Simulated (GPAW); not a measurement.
# S K-edge XANES of S on a P site in ZrCu2P2

Aim: near-edge spectra at the defect, next to it and farther off in S on a P site in ZrCu2P2.

Calculated with GPAW 26.7.0; X-ray absorption from dipole matrix elements to empty bands, plane-wave PAW PBE.

Report form: the programs' logs are mostly left out.

### Step 1. Set-up

The cell holds 15 atoms: 3 Zr, 6 Cu, 1 S and 5 P. Cell: a = 6.577 Å, b = 6.577 Å, c = 7.230 Å, α = 117.1°, β = 62.9°, γ = 120.0°. It derives from ZrCu2P2. S on a P site, neutral, in a 15-site supercell of ZrCu2P2.

Coordinates:

```cif
data_structure
_symmetry_space_group_name_H-M 'P 1'
_symmetry_Int_Tables_number 1
_cell_length_a 6.5769
_cell_length_b 6.5769
_cell_length_c 7.2300
_cell_angle_alpha 117.054
_cell_angle_beta 62.946
_cell_angle_gamma 120.000
_cell_volume 230.48
loop_
_atom_site_label
_atom_site_type_symbol
_atom_site_fract_x
_atom_site_fract_y
_atom_site_fract_z
_atom_site_occupancy
Zr1 Zr 0.00000 0.00000 0.00000 1
Zr2 Zr 0.33333 0.66667 0.00000 1
Zr3 Zr 0.66667 0.33333 0.00000 1
Cu4 Cu 0.21296 0.45370 0.36111 1
Cu5 Cu 0.54630 0.12037 0.36111 1
Cu6 Cu 0.87963 0.78704 0.36111 1
Cu7 Cu 0.45370 0.87963 0.63889 1
Cu8 Cu 0.78704 0.54630 0.63889 1
Cu9 Cu 0.12037 0.21296 0.63889 1
S10 S 0.08406 0.58261 0.74783 1
P11 P 0.41739 0.24928 0.74783 1
P12 P 0.75072 0.91594 0.74783 1
P13 P 0.58261 0.75072 0.25217 1
P14 P 0.91594 0.41739 0.25217 1
P15 P 0.24928 0.08406 0.25217 1
```

### Step 2. Relaxation

Bond lengths around the absorber set the edge shape, so the atoms are relaxed before any spectrum.

relax.py

```python
import numpy as np
from ase import Atoms
from ase.parallel import parprint, paropen
from gpaw import GPAW, PW, FermiDirac, Mixer, MixerDif, setup_paths
from ase.optimize import BFGS

atoms = Atoms('Zr3Cu6SP5',
    cell=[[5.69573091, 3.28843177, 0],
     [0, -6.57686354, 0],
     [1.89857697, 3.28843177, -6.15259226]],
    scaled_positions=[[0, 0, 0],
     [0.3333333, 0.6666667, 0],
     [0.6666667, 0.3333333, 0],
     [0.2129627, 0.453704, 0.3611119],
     [0.546296, 0.1203706, 0.3611119],
     [0.8796294, 0.7870373, 0.3611119],
     [0.453704, 0.8796294, 0.6388881],
     [0.7870373, 0.546296, 0.6388881],
     [0.1203706, 0.2129627, 0.6388881],
     [0.0840578, 0.5826088, 0.7478264],
     [0.4173912, 0.2492755, 0.7478264],
     [0.7507245, 0.9159422, 0.7478264],
     [0.5826088, 0.7507245, 0.2521735],
     [0.9159422, 0.4173912, 0.2521735],
     [0.2492755, 0.0840578, 0.2521735]],
    magmoms=[0.0, 0.0, 0.0, 0.0, 0.0, 0.0, 0.0, 0.0, 0.0, 0.5, 0.0, 0.0, 0.0, 0.0, 0.0],
    pbc=True)
atoms.calc = GPAW(legacy_gpaw=True, mode=PW(400, force_complex_dtype=True), xc='PBE', setups={},
    kpts={'size': (3, 3, 3), 'gamma': True}, occupations=FermiDirac(0.08),
    charge=0, mixer=MixerDif(0.05, 8, 50), maxiter=150,
    convergence={'density': 0.0001, 'eigenstates': 1e-6}, txt='relax.txt')
steps = []
opt = BFGS(atoms, logfile='-')
opt.attach(lambda: steps.append([atoms.get_potential_energy(), float(np.linalg.norm(atoms.get_forces(), axis=1).max())]))
done = opt.run(fmax=0.06, steps=35)
out = dict(done=bool(done), steps=steps, frac=atoms.get_scaled_positions().tolist())
import json
with paropen('out.json', 'w') as f:
    json.dump(out, f)
```

Run with:

```
> OMP_NUM_THREADS=1 mpirun -n 4 gpaw python relax.py
```

The job ended after 3.5 min (4 MPI ranks of AMD EPYC 9R14 (Zen 4), shared host; peak memory 0.57 GiB).

In 6 steps the energy fell by 117 meV (energies extrapolated to zero smearing) and the largest force to 0.048 eV/Å. Atom 3 (Zr; the text counts from 1, the script from 0) is among those that moved most, by 0.07 Å.

### Step 3. The field without a hole

The ground state comes first: it tells whether the system has a gap, which decides how the excited electron is treated.

scf.py

```python
import numpy as np
from ase import Atoms
from ase.parallel import parprint, paropen
from gpaw import GPAW, PW, FermiDirac, Mixer, MixerDif, setup_paths
from gpaw.test import gen
setup_paths.insert(0, '.')
gen('S', name='nch1s', xcname='PBE', corehole=(1, 0, 0), write_xml=True)
from gpaw.mpi import world
world.barrier()

atoms = Atoms('Zr3Cu6SP5',
    cell=[[5.69573091, 3.28843177, 0],
     [0, -6.57686354, 0],
     [1.89857697, 3.28843177, -6.15259226]],
    scaled_positions=[[0.9979289, 0.0114165, 0.0039406],
     [0.3428796, 0.6687373, 0.0039404],
     [0.6552476, 0.3237849, 0.0039422],
     [0.2165394, 0.4501254, 0.3503738],
     [0.546311, 0.1203546, 0.3610586],
     [0.8809613, 0.7857001, 0.357102],
     [0.4635729, 0.8870399, 0.6357444],
     [0.7796294, 0.5456045, 0.6357449],
     [0.1210655, 0.2030987, 0.635745],
     [0.0812438, 0.5854273, 0.7562759],
     [0.4160157, 0.2506534, 0.7519594],
     [0.7491073, 0.9175634, 0.7526871],
     [0.5845614, 0.7502818, 0.2504709],
     [0.9163827, 0.4180853, 0.2504709],
     [0.2485783, 0.0821019, 0.250471]],
    magmoms=[0.0, 0.0, 0.0, 0.0, 0.0, 0.0, 0.0, 0.0, 0.0, 0.5, 0.0, 0.0, 0.0, 0.0, 0.0],
    pbc=True)
atoms.calc = calc = GPAW(legacy_gpaw=True, mode=PW(400, force_complex_dtype=True), xc='PBE', setups={9: 'nch1s'},
    kpts={'size': (3, 3, 3), 'gamma': True}, occupations=FermiDirac(0.05),
    charge=0, mixer=MixerDif(0.05, 8, 50), maxiter=150,
    convergence={'density': 0.0001, 'eigenstates': 1e-6}, txt='scf.txt')
energy = atoms.get_potential_energy() + calc.get_reference_energy()
ef = calc.get_fermi_level()
out = dict(energy=energy, fermi=ef, forces=atoms.get_forces().tolist(), magmoms=atoms.get_magnetic_moments().tolist())
parprint(f'all-electron energy {energy:.4f} eV, Fermi level {ef:.4f} eV')
ev = np.array([[calc.get_eigenvalues(k, s) for k in range(len(calc.get_ibz_k_points()))] for s in range(calc.get_number_of_spins())])
out['homo'], out['lumo'], out['counts'] = ev[ev < ef].max(), ev[ev > ef].min(), sorted(set((ev < ef).sum((0, 2)).tolist()))
out['filled'] = (ev[:, 0] < ef).sum(1).tolist()
import json
with paropen('out.json', 'w') as f:
    json.dump(out, f)
```

Run with:

```
> OMP_NUM_THREADS=1 mpirun -n 4 gpaw python scf.py
```

Wall time 61 s (4 MPI ranks); peak memory 0.54 GiB; 4 min of CPU time.

The mesh shows no gap, so the system is treated as a metal and the core electron is put at the Fermi level (neutral cell).

### Step 4. Reference energy of the cell

The photon energy needs a difference of total energies, so the cell and mesh of the coming hole run are first run without a hole.

scf.py: that of step 3 with these lines changed.

```diff
@@ -32,3 +32,3 @@
 atoms.calc = calc = GPAW(legacy_gpaw=True, mode=PW(400, force_complex_dtype=True), xc='PBE', setups={9: 'nch1s'},
-    kpts={'size': (3, 3, 3), 'gamma': True}, occupations=FermiDirac(0.05),
+    kpts={'size': (3, 3, 3), 'gamma': True}, occupations=FermiDirac(0.1),
     charge=0, mixer=MixerDif(0.05, 8, 50), maxiter=150,
```

Run time: 57 s. Hardware: 4 MPI ranks; peak memory 0.54 GiB; 3.8 min of CPU time.

Reference energy: -621265.733 eV with the cores included.

### Step 5. Spectrum with XCH, S atom 10

The holes are 6.6 Å apart. In GPAW the data set carries the hole's charge, so charge=0 means a charged cell and charge=-1 a neutral one. The excited electron is kept in the cell, where it fills the lowest empty states and screens the hole. After the field has converged, empty bands are computed with the density fixed and the dipole matrix elements are summed.

The absorber has 3 Cu at 2.37 Å, 1 Cu at 2.50 Å and 3 Zr at 2.73 Å (7-fold; the defect atom itself).

xas.py

```python
import numpy as np
from ase import Atoms
from ase.parallel import parprint, paropen
from gpaw import GPAW, PW, FermiDirac, Mixer, MixerDif, setup_paths
from gpaw.test import gen
setup_paths.insert(0, '.')
gen('S', name='fch1s', xcname='PBE', corehole=(1, 0, 1), write_xml=True)
from gpaw.mpi import world
world.barrier()

atoms = Atoms('Zr3Cu6SP5',
    cell=[[5.69573091, 3.28843177, 0],
     [0, -6.57686354, 0],
     [1.89857697, 3.28843177, -6.15259226]],
    scaled_positions=[[0.9979289, 0.0114165, 0.0039406],
     [0.3428796, 0.6687373, 0.0039404],
     [0.6552476, 0.3237849, 0.0039422],
     [0.2165394, 0.4501254, 0.3503738],
     [0.546311, 0.1203546, 0.3610586],
     [0.8809613, 0.7857001, 0.357102],
     [0.4635729, 0.8870399, 0.6357444],
     [0.7796294, 0.5456045, 0.6357449],
     [0.1210655, 0.2030987, 0.635745],
     [0.0812438, 0.5854273, 0.7562759],
     [0.4160157, 0.2506534, 0.7519594],
     [0.7491073, 0.9175634, 0.7526871],
     [0.5845614, 0.7502818, 0.2504709],
     [0.9163827, 0.4180853, 0.2504709],
     [0.2485783, 0.0821019, 0.250471]],
    magmoms=[0.0, 0.0, 0.0, 0.0, 0.0, 0.0, 0.0, 0.0, 0.0, 0.5, 0.0, 0.0, 0.0, 0.0, 0.0],
    pbc=True)
atoms.calc = calc = GPAW(legacy_gpaw=True, mode=PW(400, force_complex_dtype=True), xc='PBE', setups={9: 'fch1s'},
    kpts={'size': (3, 3, 3), 'gamma': True}, occupations=FermiDirac(0.1),
    charge=-1, mixer=MixerDif(0.05, 8, 50), maxiter=150,
    convergence={'density': 0.0001, 'eigenstates': 1e-6}, txt='scf.txt')
energy = atoms.get_potential_energy() + calc.get_reference_energy()
ef = calc.get_fermi_level()
out = dict(energy=energy, fermi=ef, forces=atoms.get_forces().tolist(), magmoms=atoms.get_magnetic_moments().tolist())
parprint(f'all-electron energy {energy:.4f} eV, Fermi level {ef:.4f} eV')
ev = np.array([[calc.get_eigenvalues(k, s) for k in range(len(calc.get_ibz_k_points()))] for s in range(calc.get_number_of_spins())])
out['homo'], out['lumo'], out['counts'] = ev[ev < ef].max(), ev[ev > ef].min(), sorted(set((ev < ef).sum((0, 2)).tolist()))
out['filled'] = (ev[:, 0] < ef).sum(1).tolist()

from ase.units import Ha
from gpaw.xas import dipole_matrix_elements
nb = int(calc.get_number_of_electrons() / 2) + 124
top, nb = nb, nb + 8 + nb // 12
nscf = calc.fixed_density(kpts={'size': (4, 4, 4), 'gamma': True}, nbands=nb,
    convergence={'bands': top, 'eigenstates': 5e-3}, maxiter=60, txt='nscf.txt')
cell = atoms.cell.array
ops = [cell.T @ U.T @ np.linalg.inv(cell.T) for U in nscf.wfs.kd.symmetry.op_scc]
E = np.arange(-6, 28, 0.1)
fwhm = np.interp(E, [4, 25], [0.9, 3.5])
Y, X, zero, highest = 0, 0, 1e9, 1e9
for spin in range(nscf.get_number_of_spins()):
    wfs = nscf.wfs
    mine = wfs.bd.get_slice()  # this rank's bands
    A = dipole_matrix_elements(wfs.setups[9])
    eps = np.zeros((wfs.kd.nibzkpts, nb))
    d = np.zeros((3, A.shape[1], wfs.kd.nibzkpts, nb), complex)
    for kpt in wfs.kpt_u:
        if kpt.s == spin and 9 in kpt.P_ani:
            eps[kpt.k, mine] = kpt.eps_n * Ha
            d[:, :, kpt.k, mine] = (kpt.weight * wfs.nspins / 2) ** 0.5 * np.inner(A, kpt.P_ani[9])
    world.sum(eps)
    world.sum(d)
    T = np.einsum('amkn,bmkn->abkn', d, d.conj()).real
    T = sum(np.einsum('ai,ijkn,bj->abkn', R, T, R) for R in ops) / len(ops)
    empty = eps > ef
    zero, highest = min(zero, eps[empty].min()), min(highest, eps[:, top - 1].min())
    lines = [(eps, T, empty)] if spin == 0 else lines + [(eps, T, empty)]
for eps, T, empty in lines:
    f = np.einsum('aakn->akn', T).reshape(3, -1)
    x = eps.ravel() - zero
    w = np.interp(x, E, fwhm) / 2.35482
    g = np.exp(-0.5 * ((E[:, None] - x) / w) ** 2) / (w * (2 * np.pi) ** 0.5)
    Y = Y + (f * empty.ravel()) @ g.T
    X = X + (f * ~empty.ravel()) @ g.T
out.update(E=E.round(2).tolist(), xas=Y.tolist(), xes=X.tolist(), zero=zero, valid=highest - zero, nk=len(eps), nb=nb)
for i in range(0, len(E), 10):
    parprint(f'{E[i]:7.2f}', *(f'{v:10.3e}' for v in Y[:, i]))
import json
with paropen('out.json', 'w') as f:
    json.dump(out, f)
```

Run with:

```
> OMP_NUM_THREADS=1 mpirun -n 4 gpaw python xas.py
```

The job ended after 3.2 min (4 MPI ranks; peak memory 0.91 GiB; 13 min of CPU time).

The S K spectrum, S atom 10, excited-electron core hole (neutral cell) (energy from the lowest empty level; intensity scaled to a mean of 1 over the first 20 eV):

```tsv
E (eV)	isotropic	ε ∥ x	ε ∥ z
-2.0	0.00	0.00	0.00
-1.4	0.00	0.00	0.00
-0.8	0.02	0.02	0.03
-0.2	0.32	0.31	0.34
0.4	0.83	0.89	0.70
1.0	1.18	1.21	1.11
1.6	1.04	0.95	1.21
2.2	0.96	0.85	1.17
2.8	1.06	1.06	1.07
3.4	1.19	1.19	1.19
4.0	1.49	1.51	1.46
4.6	1.91	2.03	1.66
5.2	1.69	1.78	1.52
5.8	1.64	1.88	1.15
6.4	1.60	1.81	1.20
7.0	1.31	1.32	1.29
7.6	1.05	1.00	1.13
8.2	0.98	0.95	1.03
8.8	0.97	0.97	0.97
9.4	0.90	0.91	0.86
10.0	0.80	0.80	0.80
10.6	0.77	0.74	0.82
11.2	0.79	0.74	0.88
11.8	0.82	0.77	0.91
12.4	0.81	0.78	0.89
13.0	0.79	0.77	0.83
13.6	0.79	0.79	0.79
14.2	0.82	0.83	0.79
14.8	0.84	0.86	0.80
15.4	0.83	0.86	0.78
16.0	0.80	0.84	0.73
16.6	0.78	0.82	0.70
17.2	0.77	0.80	0.70
17.8	0.75	0.77	0.72
18.4	0.73	0.73	0.74
19.0	0.71	0.69	0.76
19.6	0.70	0.67	0.75
20.2	0.69	0.67	0.73
20.8	0.69	0.68	0.71
21.4	0.70	0.70	0.69
22.0	0.70	0.71	0.69
22.6	0.71	0.72	0.71
23.2	0.73	0.73	0.72
23.8	0.74	0.74	0.74
24.4	0.77	0.78	0.76
25.0	0.83	0.84	0.80
25.6	0.91	0.93	0.87
```

Main maxima below 24 eV (height): 1.1 eV (1.19), 4.6 eV (1.91), 6.1 eV (1.66) and 15.0 eV (0.84). A K edge sees empty p states; the first features are S p mixed into the empty d states of the Zr neighbours, and the broad ones above probably into the cations' higher empty bands.

The total-energy difference is 2467.11 eV. The functional leaves an error of a few eV in such absolute values.

### Step 6. Reference energy of the cell

The absorbing element, whose data set is made anew, changes for the next run, so it gets a reference energy of its own.

scf.py: that of step 4 with these lines changed.

```diff
@@ -6,3 +6,3 @@
 setup_paths.insert(0, '.')
-gen('S', name='nch1s', xcname='PBE', corehole=(1, 0, 0), write_xml=True)
+gen('Cu', name='nch1s', xcname='PBE', corehole=(1, 0, 0), write_xml=True)
 from gpaw.mpi import world
@@ -31,3 +31,3 @@
     pbc=True)
-atoms.calc = calc = GPAW(legacy_gpaw=True, mode=PW(400, force_complex_dtype=True), xc='PBE', setups={9: 'nch1s'},
+atoms.calc = calc = GPAW(legacy_gpaw=True, mode=PW(400, force_complex_dtype=True), xc='PBE', setups={8: 'nch1s'},
     kpts={'size': (3, 3, 3), 'gamma': True}, occupations=FermiDirac(0.1),
```

Run with:

```
> OMP_NUM_THREADS=1 mpirun -n 4 gpaw python scf.py
```

It took 59 s on 4 MPI ranks; peak memory 0.53 GiB; 3.9 min of CPU time.

Reference energy: -621265.733 eV with the cores included.

### Step 7. Spectrum with XCH, Cu atom 9

The holes are 6.6 Å apart. The excited electron is kept in the cell, where it fills the lowest empty states and screens the hole. After the field has converged, empty bands are computed with the density fixed and the dipole matrix elements are summed.

The absorber has 2 P at 2.28 Å, 1 S at 2.37 Å and 1 P at 2.37 Å (distorted tetrahedral; 2.4 Å from the defect atom).

xas.py: that of step 5 with these lines changed.

```diff
@@ -6,3 +6,3 @@
 setup_paths.insert(0, '.')
-gen('S', name='fch1s', xcname='PBE', corehole=(1, 0, 1), write_xml=True)
+gen('Cu', name='fch1s', xcname='PBE', corehole=(1, 0, 1), write_xml=True)
 from gpaw.mpi import world
@@ -31,3 +31,3 @@
     pbc=True)
-atoms.calc = calc = GPAW(legacy_gpaw=True, mode=PW(400, force_complex_dtype=True), xc='PBE', setups={9: 'fch1s'},
+atoms.calc = calc = GPAW(legacy_gpaw=True, mode=PW(400, force_complex_dtype=True), xc='PBE', setups={8: 'fch1s'},
     kpts={'size': (3, 3, 3), 'gamma': True}, occupations=FermiDirac(0.1),
@@ -52,3 +52,3 @@
 E = np.arange(-6, 28, 0.1)
-fwhm = np.interp(E, [4, 25], [0.9, 3.5])
+fwhm = np.interp(E, [4, 25], [1.55, 3.5])
 Y, X, zero, highest = 0, 0, 1e9, 1e9
@@ -57,3 +57,3 @@
     mine = wfs.bd.get_slice()  # this rank's bands
-    A = dipole_matrix_elements(wfs.setups[9])
+    A = dipole_matrix_elements(wfs.setups[8])
     eps = np.zeros((wfs.kd.nibzkpts, nb))
@@ -61,5 +61,5 @@
     for kpt in wfs.kpt_u:
-        if kpt.s == spin and 9 in kpt.P_ani:
+        if kpt.s == spin and 8 in kpt.P_ani:
             eps[kpt.k, mine] = kpt.eps_n * Ha
-            d[:, :, kpt.k, mine] = (kpt.weight * wfs.nspins / 2) ** 0.5 * np.inner(A, kpt.P_ani[9])
+            d[:, :, kpt.k, mine] = (kpt.weight * wfs.nspins / 2) ** 0.5 * np.inner(A, kpt.P_ani[8])
     world.sum(eps)
```

Run with:

```
> OMP_NUM_THREADS=1 mpirun -n 4 gpaw python xas.py
```

It took 3.3 min on 4 MPI ranks; peak memory 0.94 GiB; 13 min of CPU time.

The Cu K spectrum, Cu atom 9, excited-electron core hole (neutral cell) (energy from the lowest empty level; intensity scaled to a mean of 1 over the first 20 eV):

```tsv
E (eV)	isotropic	ε ∥ x	ε ∥ y	ε ∥ z
-2.0	0.00	0.00	0.00	0.00
-1.4	0.00	0.00	0.00	0.01
-0.8	0.03	0.02	0.02	0.04
-0.2	0.09	0.06	0.08	0.12
0.4	0.19	0.17	0.21	0.20
1.0	0.34	0.35	0.40	0.27
1.6	0.47	0.49	0.59	0.34
2.2	0.57	0.60	0.73	0.38
2.8	0.67	0.73	0.83	0.44
3.4	0.77	0.85	0.93	0.54
4.0	0.89	0.96	1.05	0.67
4.6	1.02	1.04	1.15	0.88
5.2	1.12	1.05	1.16	1.13
5.8	1.17	1.01	1.11	1.37
6.4	1.22	0.97	1.08	1.60
7.0	1.25	0.94	1.09	1.72
7.6	1.20	0.89	1.09	1.60
8.2	1.08	0.83	1.11	1.31
8.8	1.00	0.83	1.14	1.04
9.4	0.98	0.90	1.16	0.89
10.0	0.99	0.99	1.12	0.85
10.6	1.00	1.06	1.07	0.85
11.2	1.02	1.12	1.07	0.87
11.8	1.06	1.18	1.12	0.89
12.4	1.11	1.23	1.16	0.94
13.0	1.15	1.24	1.19	1.03
13.6	1.20	1.25	1.21	1.14
14.2	1.24	1.26	1.23	1.24
14.8	1.25	1.26	1.22	1.28
15.4	1.21	1.21	1.19	1.25
16.0	1.15	1.13	1.13	1.18
16.6	1.09	1.06	1.09	1.13
17.2	1.08	1.04	1.08	1.12
17.8	1.10	1.06	1.09	1.14
18.4	1.12	1.08	1.12	1.16
19.0	1.13	1.10	1.14	1.15
19.6	1.14	1.12	1.16	1.14
20.2	1.16	1.15	1.19	1.13
20.8	1.18	1.18	1.21	1.14
21.4	1.20	1.21	1.21	1.18
22.0	1.22	1.23	1.20	1.23
22.6	1.24	1.23	1.19	1.29
23.2	1.24	1.23	1.16	1.33
23.8	1.22	1.20	1.12	1.33
24.4	1.18	1.17	1.08	1.30
25.0	1.14	1.13	1.05	1.25
```

Main maxima below 24 eV (height): 7.0 eV (1.25), 14.6 eV (1.26) and 23.0 eV (1.24). A K edge sees empty p states on the absorber.

The total-energy difference is 8980.54 eV. The tabulated edge of the element is 8979 eV. The functional leaves an error of a few eV in such absolute values.

(Continued in part 2 of 2.)

[Logs are printed without paths, hosts, clocks, repeated set-up lines and the standing remarks that a program may print on its own settings, such as how far it seeks lower states.]

[Hosts, paths, dates, database ids (printed as entryN), source tags and the programs' standing remarks are cut or masked in the printed files.]

[Lists of maxima count a maximum above −3 eV only where it reaches 4 % of the highest in the window and stands out from its surroundings by 2 % of it (1.5 % where it reaches 55 %); shoulders and weaker maxima are passed over, and of the rest the first, up to two pre-edge ones and the few strongest are named.]
